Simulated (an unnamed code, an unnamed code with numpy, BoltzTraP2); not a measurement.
# Carriers in LuCuS2, part 2 of 3

Aim: where do the bands of LuCuS2 have their extrema, how heavy are electrons and holes, and what Seebeck coefficient follows?

unnamed code; DFT PBEsol, scalar-relativistic, plane waves, PAW.

So far, gap on the ground-state mesh (eV): step 2 (a first look on a coarse mesh) 1.28; step 3 (relaxing cell and atoms, k-mesh 9×9×6, smearing width 0.02 eV) 1.22. The relaxed cell has a = 3.799, c = 5.989 Å (conventional setting).

## 5. Bands over the whole zone

A mesh of 18×18×10 points at fixed density shows where the extrema lie and feeds the interpolation.

The input, input.yaml:

```yaml
crystal:
  lattice:
    - [3.7991017424, 0.0, 0.0]
    - [-1.8995508712, 3.2901186205, 0.0]
    - [0.0, 0.0, 5.9892302189]
  atoms:
    - { symbol: Lu, position: [0.3333333333, 0.6666666667, 0.0052906783] }
    - { symbol: Cu, position: [0.6666666667, 0.3333333333, 0.3924733493] }
    - { symbol: S, position: [0.6666666667, 0.3333333333, 0.7708199737] }
    - { symbol: S, position: [0.0, 0.0, 0.2744169988] }
kpoints:
  mp_grid: { grid: [9, 9, 6] }
  band_path:
    path:
      - [[0.0, 0.0, 0.0], [0.5, 0.0, 0.0], [0.33333333, 0.33333333, 0.0], [0.0, 0.0, 0.0], [0.0, 0.0, 0.5], [0.5, 0.0, 0.5], [0.33333333, 0.33333333, 0.5], [0.0, 0.0, 0.5]]
      - [[0.5, 0.0, 0.5], [0.5, 0.0, 0.0]]
      - [[0.33333333, 0.33333333, 0.5], [0.33333333, 0.33333333, 0.0]]
    npoints: 8
hamiltonian:
  xc: pbesol
scf:
  occupations: { method: gaussian, width: 0.01 }
  n_extra_bands: 10
output:
  eigenvalues: true
  boltztrap: { nscf_kmesh: [18, 18, 10] }
checkpoint:
  read: start.run
  write: ck
  compress: false
  write_wavefunctions: false
  write_every: 100000
```

Started as:

```
> dft run input.yaml --threads 2 --pin off --max-ram 5120MiB --backend cpu --events-out ev --progress --plain --runs-dir out
```

Numbers of over 12 decimals in the logs are rounded to 6 here.

Output:

```text
Warning: checkpoint.read: basis.xc_grid differs: saved 2, current 1 (points along each axis for each point of the dense box; where the key is left out runs that use forces, runs that use the stress, dielectric runs by a finite field, finite-displacement phonons, runs of phonons.displacement_patterns under a GGA or a meta-GGA, phonons by method: dfpt, dielectric runs by the response, runs on support functions, runs on [...]
[...]
Crystal: 4 atoms, lattice volume = 74.862 Å³
Basis set: ecut = 420 eV, 1461 PW (Γ)
Bands: 38, of which v1, the nominal top of the filled ones, is band 28 counted from 1 (27 counted from 0)
Symmetry: 6 space group operations
[...]
k-points: 62 of 486 (time reversal used)
[...]
SCF iter   1: F=—  HF=-22975.596164 eV  |F-HF|=—  |Δ(HF+E_count)|=         —  Δρ=8.94e-7  dr2=3.26e-10  ethr=2.85e-8  ⟨swp⟩=5.3  Hψ=22875  notcnv=0
eigensolver tolerance schedule: the retry pair's looser diagonalisation over-reported the residual by 49030.13 of it (diagonalisation noise at 0.82 of the residual, at the tolerance the schedule requests for it); recorded, not acted on — ethr = c·dr2/N_el stays at c = 1.0e-1
[...]
SCF iter   2: F=-22975.596164 eV  HF=-22975.596164 eV  |F-HF|=6.91e-10  |Δ(HF+E_count)|=   7.35e-9  Δρ=1.07e-6  dr2=4.85e-10  ethr=1.00e-12  ⟨swp⟩=8.5  Hψ=13378  notcnv=0
SCF 1 converged in 2 iterations: F = -22975.596164 eV  dr2 = 4.85e-10
[...]
NSCF: frozen V_eff on 75 k-points
[...]
SCF converged after 2 iterations
Free energy (F): -22975.596164 eV
[...]
Internal energy: -22975.596164 eV  (E = F + TS)
E sigma→0 (E₀):  -22975.596164 eV
Fermi energy:    11.802896 eV
[...]
--- Band table (eV; the first three rows and the last of 62) ---
  k-point 0: bands = [... 24 lower, 9.0460, 11.0065, 11.1945, 11.1945, 12.9926, 13.8010, 13.8010, 13.8661, ... 6 higher]
  k-point 1: bands = [... 24 lower, 9.1225, 10.6522, 11.0760, 11.0760, 13.0446, 13.7503, 13.7503, 14.2659, ... 6 higher]
  k-point 2: bands = [... 24 lower, 9.2935, 10.1134, 10.8244, 10.8244, 13.0757, 13.6695, 13.6695, 14.9203, ... 6 higher]
  k-point 61: bands = [... 24 lower, 8.9365, 9.3808, 9.5987, 9.7629, 13.8435, 14.6055, 14.7897, 16.3463, ... 6 higher]
```

Run time: 12 s. Hardware: 2 threads of AMD EPYC 9R45, shared host; peak memory 0.74 GiB; 23 s of CPU time.

This step gave:

```yaml
free_energy: -22975.5962 eV
```

Electronic bands along the path, in eV, zero at the Fermi level of the run; v1 is the highest filled band, c1 the lowest empty one:

```tsv
point	v4	v3	v2	v1	c1	c2	c3	c4
Γ	-2.76	-0.80	-0.61	-0.61	1.19	2.00	2.00	2.06
halfway	-2.63	-2.21	-1.48	-1.40	1.11	2.41	3.07	3.87
M	-2.87	-2.63	-2.48	-2.07	0.77	3.60	4.06	4.33
halfway	-2.93	-2.63	-2.51	-1.89	1.60	3.18	3.30	4.38
K	-2.87	-2.64	-2.33	-2.02	2.29	3.05	3.06	4.03
halfway	-2.75	-2.33	-1.98	-1.25	1.67	2.10	3.06	3.83
Γ	-2.76	-0.80	-0.61	-0.61	1.19	2.00	2.00	2.06
halfway	-2.60	-1.44	-0.85	-0.85	1.26	1.90	1.90	2.82
A	-2.41	-1.91	-1.12	-1.12	1.28	1.83	1.83	3.36
halfway	-2.67	-2.07	-1.76	-1.48	1.06	2.84	3.10	3.37
L	-2.95	-2.77	-1.58	-1.43	0.58	2.77	3.46	4.09
halfway	-2.90	-2.57	-2.04	-1.67	1.22	3.14	3.56	3.78
H	-2.87	-2.42	-2.20	-2.04	2.04	2.80	2.99	4.54
halfway	-2.59	-2.18	-1.78	-1.76	1.69	2.11	3.17	3.47
A	-2.41	-1.91	-1.12	-1.12	1.28	1.83	1.83	3.36
jump to L	-2.95	-2.77	-1.58	-1.43	0.58	2.77	3.46	4.09
halfway	-2.84	-2.78	-2.07	-1.78	0.72	3.08	4.11	4.25
M	-2.87	-2.63	-2.48	-2.07	0.77	3.60	4.06	4.33
jump to H	-2.87	-2.42	-2.20	-2.04	2.04	2.80	2.99	4.54
halfway	-2.75	-2.47	-2.26	-2.23	2.53	2.54	3.01	4.33
K	-2.87	-2.64	-2.33	-2.02	2.29	3.05	3.06	4.03
```

On this path the gap is indirect, 1.19 eV, with the valence top at Γ and the conduction bottom at L. The least direct gap is 1.80 eV.

## 6. Effective masses

The curvature is taken from levels at small steps around each extremum, in 13 directions and at two step lengths.

input.yaml, the sections that differ from step 5:

```yaml
kpoints:
  mp_grid: { grid: [9, 9, 6] }
output:
  eigenvalues: true
  eigenstates:
    kpoints:
      - [0.0, -0.5, -0.5]
      - [0.004837167, -0.502418583, -0.5]
      - [0.0, -0.495810891, -0.5]
      - [0.0, -0.5, -0.492374275]
      - [0.003420393, -0.498748049, -0.5]
      - [0.003420393, -0.504672344, -0.5]
      - [0.003420393, -0.501710197, -0.494607798]
      - [0.003420393, -0.501710197, -0.505392202]
      [... 151 more points cut here ...]
# crystal, hamiltonian, scf, checkpoint: as in step 5
```

Output:

```text
[...]
Crystal: 4 atoms, lattice volume = 74.862 Å³
Basis set: ecut = 420 eV, 1461 PW (Γ)
Bands: 38, of which v1, the nominal top of the filled ones, is band 28 counted from 1 (27 counted from 0)
Symmetry: 6 space group operations
[...]
k-points: 62 of 486 (time reversal used)
[...]
SCF iter   2: F=-22975.596164 eV  HF=-22975.596164 eV  |F-HF|=6.91e-10  |Δ(HF+E_count)|=   7.35e-9  Δρ=1.07e-6  dr2=4.85e-10  ethr=1.00e-12  ⟨swp⟩=8.5  Hψ=13378  notcnv=0
SCF 1 converged in 2 iterations: F = -22975.596164 eV  dr2 = 4.85e-10
[...]
SCF converged after 2 iterations
Free energy (F): -22975.596164 eV
[...]
Internal energy: -22975.596164 eV  (E = F + TS)
E sigma→0 (E₀):  -22975.596164 eV
Fermi energy:    11.802896 eV
[...]
--- Band table (eV; the first three rows and the last of 62) ---
  k-point 0: bands = [... 24 lower, 9.0460, 11.0065, 11.1945, 11.1945, 12.9926, 13.8010, 13.8010, 13.8661, ... 6 higher]
  k-point 1: bands = [... 24 lower, 9.1225, 10.6522, 11.0760, 11.0760, 13.0446, 13.7503, 13.7503, 14.2659, ... 6 higher]
  k-point 2: bands = [... 24 lower, 9.2935, 10.1134, 10.8244, 10.8244, 13.0757, 13.6695, 13.6695, 14.9203, ... 6 higher]
  k-point 61: bands = [... 24 lower, 8.9365, 9.3808, 9.5987, 9.7629, 13.8435, 14.6055, 14.7897, 16.3463, ... 6 higher]
```

Wall time 7 s (2 threads); peak memory 0.57 GiB; 14 s of CPU time.

Numbers from this step:

| Property | Result |
| --- | --- |
| gap | 1.187 eV |
| least direct gap at the extrema | 1.798 eV |

Principal masses from central differences at 0.008 and 0.03 1/Å; none where several bands meet, where no mass tensor could be fitted or where the gap at the point is too small for a parabola. Band extrema:

```tsv
band	point	k1	k2	k3	valleys in the zone	degeneracy	E - E_VBM (eV)	direct gap there (eV)	m1 (m_e)	m2 (m_e)	m3 (m_e)	DOS mass of one valley (m_e)	conductivity mass (m_e)	non-parabolicity (1/eV)
conduction	L	0	-0.5	-0.5	3	1	1.187	2.011	0.313	0.739	2.72	0.856	0.61	-
conduction	Γ	0	0	0	1	1	1.798	1.798	0.235	0.235	1.22	0.407	0.321	-
valence	Γ	0	0	0	1	2	0	1.798	-	-	-	-	-	-
```

Cartesian directions of the cell. Directional masses, by row:

```tsv
band	point	branch from the edge	offset from the edge (eV)	m along 100 (m_e)	m along 010 (m_e)	m along 001 (m_e)	m along 110 (m_e)	m along 101 (m_e)	m along 011 (m_e)	m along 111 (m_e)
conduction	L	1	0	0.313	1.4	0.994	0.511	0.475	0.756	0.51
conduction	Γ	1	0	0.235	0.235	1.24	0.235	0.393	0.393	0.321
valence	Γ	1	0	0.555	0.555	0.907	0.555	0.85	0.458	0.991
valence	Γ	2	0	0.196	0.196	0.907	0.196	0.296	0.42	0.231
```

Band alignment, in eV, zero at the valence-band maximum:

```tsv
	energy (eV)
conduction L	1.19
conduction Γ	1.80
valence Γ	0.00
valence Γ	0.00
```

The refined gap is 1.187 eV, 30 meV under the value on the ground-state mesh, which misses an extremum. Spin–orbit coupling is left out, and with these heavy atoms it can move the edges and change the masses.

## 7. Boltzmann transport at constant relaxation time

Boltzmann transport with one relaxation time: doping only moves the chemical potential, and τ drops out of the Seebeck and Hall coefficients.

This step: DFT PBEsol, scalar-relativistic, plane waves, PAW (unnamed code with numpy post-processing).

This step gave:

| Item | Value |
| --- | --- |
| hole density-of-states mass at 300 K | 0.901 m_e, all valleys |
| electron density-of-states mass at 300 K | 1.87 m_e, all valleys; rough where light |
| gap used | 1.187 eV |

Rigid bands, constant relaxation time; rows that the mesh does not resolve are left out; y agrees with x. Transport, by row, the first 40 of 48 rows:

```tsv
T (K)	doping (cm^-3, + holes)	mu - E_VBM (eV)	S x (uV/K)	S z (uV/K)	sigma/tau x (1/(Ω m s))	sigma/tau z (1/(Ω m s))	kappa_e/tau x (W/(m K s))	kappa_e/tau z (W/(m K s))	S² sigma/tau x (W/(m K² s))	S² sigma/tau z (W/(m K² s))	R_H, B along z (cm³/C)	Lorenz number (1e-8 V²/K²)	conductivity mass (m_e)	minority/majority carriers	mean S with tau ~ 1/DOS (uV/K)
300	-1.00e21	1.35	-82.5	-24.9	5.07e19	9.32e18	3.65e14	5.50e13	3.45e11	5.80e9	-0.00313	2.37	0.764	4.60e-25	-28.9
300	-3.00e20	1.263	-128.6	-89.9	1.55e19	4.79e18	1.09e14	2.47e13	2.57e11	3.87e10	-0.0113	2.25	0.707	4.40e-23	-70.9
300	-1.00e20	1.212	-198.2	-167.2	5.26e18	1.90e18	3.42e13	8.98e12	2.07e11	5.30e10	-0.0349	2.08	0.681	9.50e-22	-139.2
300	-3.00e19	1.172	-291.8	-263.6	1.59e18	6.06e17	9.92e12	2.74e12	1.35e11	4.21e10	-0.118	1.99	0.67	1.50e-20	-230.8
300	-1.00e19	1.141	-383.5	-356	5.31e17	2.06e17	3.27e12	9.16e11	7.80e10	2.61e10	-0.354	1.96	0.667	1.50e-19	-321.5
300	-3.00e18	1.109	-486.1	-458.9	1.59e17	6.21e16	9.77e11	2.75e11	3.76e10	1.31e10	-1.18	1.95	0.666	1.70e-18	-423.8
300	-1.00e18	1.08	-580.5	-553.4	5.31e16	2.07e16	3.25e11	9.17e10	1.79e10	6.35e9	-3.54	1.95	0.666	1.60e-17	-518
300	-1.00e17	1.02	-778.8	-751.7	5.31e15	2.08e15	3.25e10	9.17e9	3.22e9	1.17e9	-35.4	1.95	0.666	1.60e-15	-716.3
300	1.00e17	0.1388	680.5	696.4	6.27e15	2.71e15	3.37e10	1.82e10	2.90e9	1.31e9	67.2	1.87	0.555	1.60e-15	617.8
300	1.00e18	0.0789	482.5	498.5	6.26e16	2.70e16	3.36e11	1.82e11	1.46e10	6.72e9	6.71	1.87	0.555	1.50e-17	420
300	3.00e18	0.0498	388.8	405.1	1.87e17	8.10e16	1.01e12	5.48e11	2.83e10	1.33e10	2.23	1.88	0.557	1.70e-18	326.9
300	1.00e19	0.0162	288.2	305.3	6.17e17	2.69e17	3.36e12	1.84e12	5.12e10	2.51e10	0.661	1.9	0.563	1.40e-19	228.1
300	3.00e19	-0.019	201.2	220.6	1.80e18	8.00e17	1.00e13	5.62e12	7.28e10	3.89e10	0.215	1.95	0.577	1.20e-20	145.1
300	1.00e20	-0.0706	118.1	144.3	5.46e18	2.63e18	3.32e13	2.00e13	7.62e10	5.47e10	0.0616	2.12	0.624	4.70e-22	66.8
300	3.00e20	-0.1406	70.9	107	1.28e19	7.92e18	9.38e13	6.34e13	6.45e10	9.06e10	0.0202	2.49	0.755	1.10e-23	16.9
300	1.00e21	-0.2528	57.6	65.3	3.37e19	3.06e19	2.44e14	2.05e14	1.12e11	1.30e11	0.00627	2.36	0.863	4.10e-26	35.8
600	-1.00e21	1.329	-141.5	-62	5.04e19	7.60e18	6.30e14	6.85e13	1.01e12	2.92e10	-0.00306	2.04	0.78	5.30e-13	-83.1
600	-3.00e20	1.228	-220.1	-148.2	1.53e19	3.45e18	1.98e14	2.54e13	7.42e11	7.57e10	-0.0107	2.06	0.744	1.30e-11	-143.6
600	-1.00e20	1.157	-304.3	-237	5.14e18	1.31e18	6.64e13	9.05e12	4.76e11	7.38e10	-0.0328	2.04	0.729	1.50e-10	-224.5
600	-3.00e19	1.09	-403.9	-338.5	1.55e18	4.14e17	1.99e13	2.78e12	2.52e11	4.74e10	-0.11	2.03	0.724	1.80e-9	-323.1
600	-1.00e19	1.031	-497.3	-432.5	5.16e17	1.40e17	6.64e12	9.31e11	1.28e11	2.62e10	-0.332	2.02	0.722	1.70e-8	-416.3
600	-3.00e18	0.9684	-600.6	-536.1	1.55e17	4.22e16	1.99e12	2.80e11	5.58e10	1.21e10	-1.11	2.02	0.721	1.90e-7	-519.5
600	-1.00e18	0.9115	-695.2	-630.7	5.16e16	1.41e16	6.64e11	9.35e10	2.49e10	5.60e9	-3.32	2.02	0.721	1.70e-6	-614
600	-1.00e17	0.7924	-893.1	-828.2	5.16e15	1.41e15	6.94e10	1.10e10	4.12e9	9.66e8	-33.2	2.13	0.721	1.70e-4	-811.2
600	1.00e17	0.3442	792.1	835.3	4.93e15	2.72e15	6.39e10	4.23e10	3.09e9	1.90e9	66	2.25	0.672	1.70e-4	716.4
600	1.00e18	0.225	594.3	637.3	4.92e16	2.72e16	6.07e11	4.15e11	1.74e10	1.11e10	6.6	2.16	0.673	1.70e-6	518.3
600	3.00e18	0.1678	500	543	1.47e17	8.17e16	1.82e12	1.24e12	3.68e10	2.41e10	2.2	2.16	0.674	1.90e-7	424
600	1.00e19	0.1043	397.6	440.7	4.88e17	2.72e17	6.06e12	4.14e12	7.71e10	5.29e10	0.658	2.17	0.677	1.70e-8	321.7
600	3.00e19	0.044	306.6	349.8	1.44e18	8.18e17	1.82e13	1.24e13	1.35e11	1.00e11	0.218	2.2	0.687	1.70e-9	230.7
600	1.00e20	-0.0295	214.9	257.8	4.51e18	2.74e18	5.99e13	4.07e13	2.08e11	1.82e11	0.0644	2.27	0.718	1.20e-10	138.8
600	3.00e20	-0.1127	149.8	185.9	1.19e19	8.41e18	1.71e14	1.16e14	2.67e11	2.91e11	0.021	2.37	0.786	8.30e-12	74.8
600	1.00e21	-0.2396	103.2	111.1	3.41e19	2.98e19	4.79e14	3.64e14	3.63e11	3.69e11	0.00617	2.25	0.863	2.10e-13	53.1
900	-1.00e21	1.299	-180.8	-96.3	4.97e19	6.15e18	8.26e14	7.35e13	1.62e12	5.70e10	-0.00303	1.82	0.801	9.30e-9	-128
900	-3.00e20	1.175	-273.1	-189.3	1.51e19	2.51e18	2.55e14	2.45e13	1.12e12	9.00e10	-0.0104	1.82	0.777	1.60e-7	-203.1
900	-1.00e20	1.079	-363.3	-280.8	5.04e18	9.24e17	8.60e13	8.45e12	6.66e11	7.29e10	-0.0315	1.82	0.768	1.60e-6	-288.5
900	-3.00e19	0.9825	-465.3	-383.4	1.52e18	2.88e17	2.60e13	2.61e12	3.28e11	4.23e10	-0.105	1.83	0.764	1.90e-5	-388.8
900	-1.00e19	0.8962	-559.3	-476.9	5.05e17	9.69e16	8.84e12	9.87e11	1.58e11	2.20e10	-0.316	1.87	0.763	1.70e-4	-481.9
900	-3.00e18	0.8026	-660.2	-571.9	1.52e17	2.94e16	3.27e12	6.88e11	6.63e10	9.61e9	-1.05	2.41	0.762	0.0019	-578.4
900	-1.00e18	0.7184	-732.5	-596.3	5.21e16	1.04e16	2.86e12	1.31e12	2.79e10	3.68e9	-2.96	6.81	0.751	0.016	-616.6
900	-1.00e17	0.5882	-401.8	180.9	1.33e16	4.35e15	7.92e12	2.95e12	2.15e9	1.42e8	-2.94	67.4	-	0.47	42.8
```

Mean of the diagonal. Table of Seebeck coefficient by p-type doping:

```tsv
p-type doping (cm^-3)	300 K (μV/K)	600 K (μV/K)	900 K (μV/K)
1.0e17	686	806	314
1.0e18	488	609	659
3.0e18	394	514	589
1.0e19	294	412	489
3.0e19	208	321	397
1.0e20	127	229	299
3.0e20	82.9	162	219
1.0e21	60.2	106	144
```

Density of states against energy, zero at the valence-band maximum; read off at these points:

energy (eV), density of states (states/eV/cell) and a bar:
```
    -1.50       2.79 ##############
    -1.40       3.42 #################
    -1.30       5.02 #########################
    -1.28       6.07 ##############################
    -1.20       4.95 ########################
    -1.10       4.58 #######################
    -1.00       3.96 ####################
    -0.90       3.25 ################
    -0.80       2.43 ############
    -0.70       1.86 #########
    -0.60       1.59 ########
    -0.50       1.21 ######
    -0.40       0.95 #####
    -0.30       0.67 ###
    -0.20       0.53 ###
    -0.10       0.18 #
     0.00       0.01 
     0.10       0.00 
     0.20       0.00 
     0.30       0.00 
     0.40       0.00 
     0.50       0.00 
     0.60       0.00 
     0.70       0.00 
     0.80       0.00 
     0.90       0.00 
     1.00       0.00 
     1.10       0.00 
     1.20       0.14 #
     1.30       0.51 ###
     1.40       1.33 #######
     1.50       1.30 ######
     1.60       1.37 #######
     1.70       1.39 #######
     1.80       1.51 #######
     1.90       1.74 #########
     2.00       2.08 ##########
     2.02       2.16 ###########
     2.10       2.12 ##########
     2.20       1.80 #########
     2.30       1.92 #########
     2.40       0.86 ####
     2.50       1.14 ######
     2.60       2.36 ############
     2.62       2.76 ##############
```

The hot, lightly doped rows show conduction by both carriers. Its onset is set by the gap, which a semilocal level does not get right.

Settings: bands on 18×18×10 points, 1861 star functions (5 a point), sums on 96×96×55; no shift of the gap.

The thermal density-of-states mass of electrons, 1.9 mₑ, agrees with 1.8 mₑ from the curvature and the valley count.

[end of part 2 of 3]

[Launcher and loader lines and one remark on files are left out of these logs.]

[Logs are printed without paths, hosts, clocks, repeated set-up lines and the standing remarks that a program may print on its own settings, such as how far it seeks lower states.]

[Hosts, paths, dates, database ids (printed as entryN), source tags and the programs' standing remarks are cut or masked in the printed files.]
